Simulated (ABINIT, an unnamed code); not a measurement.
# AlGaN2 (P3m1): G0W0 on several meshes in ABINIT, part 2 of 2

Aim: the GW shift of AlGaN2 (P3m1) against the k mesh.

ABINIT 10.8.3.22 (patched build); LDA and many-body steps on it, plane waves. Known limits of the many-body steps: not at the basis limit; exchange with frozen shells missing; no spin-orbit coupling; coarse k mesh.

So far. Step 4 (3×3×2): The gap on the mesh goes from 2.92 eV to 3.80 eV, a correction of +0.87 eV. Step 5 (Empty states on the mesh, 6×6×4 mesh, 45 bands): On this mesh the gap is 2.921 eV.

## Step 7: 6×6×4

This step: G0W0 on LDA, plane waves, norm-conserving pseudopotentials.

File run.abi:

```
acell 3*1.0 Angstrom
rprim 
  3.145282644058 -0.000000000015 0.000000000000
  -1.572641322016 2.723894671844 0.000000000000
  0.000000000000 0.000000000000 5.096893730000
ntypat 3
znucl 13 31 7
natom 4
typat 1 2 3 3
xred 
  0.000000000000 0.000000000000 0.999263770000
  0.666666666667 0.333333333333 0.497174210000
  0.666666666667 0.333333333333 0.111803640000
  0.000000000000 0.000000000000 0.628158390000
pp_dirpath "pseudos"
pseudos "Al.upf, Ga.upf, N.upf"
ecut 36
ngkpt 6 6 4
nshiftk 1
shiftk 0 0 0
kptopt 1
chksymbreak 0
istwfk *1
occopt 1
irdwfk 1
optdriver 4
nband 41
gwcalctyp 0
ecutsigx 36
symsigma 1
nkptgw 1
kptgw 
  0.0000000000 0.0000000000 0.0000000000
bdgw 
  12 15
ecuteps 4.2
irdscr 1
ppmodel 1
indata_prefix "in"
outdata_prefix "out"
tmpdata_prefix "tmp"
```

Launch:

```console
$ abinit run.abi > log
```

Numbers of over 12 decimals in the logs are rounded to 6 here.

The program printed:

```text
.Version 10.8.3.22 of ABINIT. v10.8.2 released Aug 2026.

 Symmetries : space group P3 m 1 (#156); Bravais hP (primitive hexag.)
[... echo of the input left out ...]
== DATASET  1 ==================================================================
-   mpi_nproc: 1, omp_nthreads: -1 (-1 if OMP is not activated)

--- !DatasetInfo
iteration_state: {dtset: 1, }
dimensions: {natom: 4, nkpt: 24, mband: 41, nsppol: 1, nspinor: 1, nspden: 1, mpw: 3066, }
cutoff_energies: {ecut:  36.0, pawecutdg:  -1.0, }
electrons: {nelect:   2.60000000E+01, charge:   0.00000000E+00, occopt:   1.00000000E+00, tsmear:   1.00000000E-02, }

 SIGMA: Calculation of the GW corrections

 Based on a program developped by R.W. Godby, V. Olevano, G. Onida, and L. Reining.
 Incorporated in ABINIT by V. Olevano, G.-M. Rignanese, and M. Torrent.
.Using double precision arithmetic ; gwpc =  8

[... cell and pseudopotentials left out ...]
--------------------------------------------------------------------------------

 ==== K-mesh for the wavefunctions ====
 Number of points in the irreducible wedge :    24
[... list of points left out ...]
 Together with  6 symmetry operations and time-reversal symmetry
 yields   144 points in the full Brillouin Zone.

 ==== Q-mesh for screening function ====
 Number of points in the irreducible wedge :    24
[... list of points left out ...]
 Together with  6 symmetry operations and time-reversal symmetry
 yields   144 points in the full Brillouin Zone.

 vcoul_init : cutoff-mode = AUXILIARY_FUNCTION
 q-points for optical limit:   1
     1)      0.000010    0.000020    0.000030
 setmesh: FFT mesh size selected  =    27x   27x   54
          total number of points  =        39366

 Number of electrons calculated from density =   26.0000; Expected =   26.0000
[...]
number of k-points in IBZ                          24
 number of q-points in IBZ                          24
 number of symmetry operations                       6
 number of k-points in BZ                          144
 number of q-points in BZ                          144
 number of frequencies for dSigma/dE                 9
 frequency step for dSigma/dE [eV]                0.25
 number of omega for Sigma on real axis              0
 max omega for Sigma on real axis  [eV]           0.00
 zcut for avoiding poles [eV]                     0.10

 EPSILON^-1 parameters (SCR file):
 dimension of the eps^-1 matrix on file            135
 dimension of the eps^-1 matrix used               135
 number of plane-waves for wavefunctions          3027
 number of bands                                    41
 number of q-points in IBZ                          24
 number of frequencies                               2
 number of real frequencies                          1
 number of imag frequencies                          1

 matrix elements of self-energy operator (all in [eV])

 Perturbative Calculation

--- !SelfEnergy_ee
iteration_state: {dtset: 1, }
kpoint     : [   0.000,    0.000,    0.000, ]
spin       : 1
KS_gap     :    2.921
QP_gap     :    3.859
Delta_QP_KS:    0.938
data: !SigmaeeData |
     Band     E0 <VxcDFT>   SigX SigC(E0)      Z dSigC/dE  Sig(E)    E-E0       E
       12   5.381 -17.780 -21.137   3.610   0.795  -0.258 -17.579   0.201   5.582
       13   5.381 -17.780 -21.137   3.610   0.795  -0.258 -17.579   0.201   5.582
       14   8.302 -13.916  -9.485  -3.040   0.819  -0.221 -12.777   1.139   9.441
       15  10.864 -12.242  -7.029  -3.673   0.830  -0.204 -10.964   1.278  12.142

== END DATASET(S) ==============================================================
================================================================================

 -outvars: echo values of variables after computation  --------
           etotal      0.0000000000E+00
            nband          41
             nkpt          24
          spgroup         156
 [... the other variables as echoed above ...]

 Calculation completed.
```

This step gave:

```
G0W0 gap on the points computed              : 3.859 eV
starting gap on the mesh                     : 2.921 eV
k of the valence top                         : 0, 0, 0
k of the conduction bottom                   : 0, 0, 0
Z at the valence top                         : 0.795
Z at the conduction bottom                   : 0.819
least direct G0W0 gap on the computed points : 3.859 eV
```

Against G0W0 in ABINIT (3×3×2 mesh, 41 bands, screening to 114.3 eV, Godby-Needs plasmon pole), the gap moves by +0.064 eV.

## Step 8: The runs together

```tsv
run	mesh	bands	screening cutoff (eV)	DFT gap (eV)	gap on the mesh (eV)	direct (eV)	ε∞ used
3×3×2	3×3×2	41	114.3	2.921	3.795	3.795	6.60
6×6×4	6×6×4	41	114.3	2.921	3.859	3.859	4.98
```

## Step 9: Outcome

| Property | Result |
| --- | --- |
| 3×3×2 | 3.795 eV |
| 6×6×4 | 3.859 eV |
| known limits | not at the basis limit; exchange with frozen shells missing; no spin-orbit coupling; coarse k mesh |

6×6×4: +0.064 eV against 3×3×2. Bands and cutoff are finite, so the gap is not at the basis limit. The miss can reach some tenths of an eV and take either sign; the mesh is an error of its own. In the G0W0 runs levels were corrected at 1 k point alone, so a gap called «on the mesh» is the least over those, and an edge elsewhere would be missed. The 3×3×2 mesh is coarse for this cell, which bears on the long-range parts of exchange and screening. The norm-conserving file of at least one element keeps a d shell over frozen s and p shells of the same row. Exchange with those shells is missing from the self-energy, an error of 0.3 to 0.9 eV in cases checked, whose sign depends on which edge lies on those atoms. The many-body steps are scalar-relativistic: spin-orbit coupling is not in them.

[Paths, hosts, dates, memory and timing lines, banners, echoed tables and standing remarks are left out of the program output.]

[Logs are printed without paths, hosts, clocks, repeated set-up lines and the standing remarks that a program may print on its own settings, such as how far it seeks lower states.]

[Runs of the session that timed out or met a known fault of the program may be left out.]

[Hosts, paths, dates, database ids (printed as entryN), source tags and the programs' standing remarks are cut or masked in the printed files.]

[G0W0 gaps are taken among the corrected bands and points alone; a level outside them can change the order at an edge.]

[Where the unnamed code stands beside ABINIT at settings called matched, ABINIT's density can come from a denser mesh and the files from another edition; pairs whose starting gaps differed by over 0.03 eV were left out, so agreement reads better than it is.]
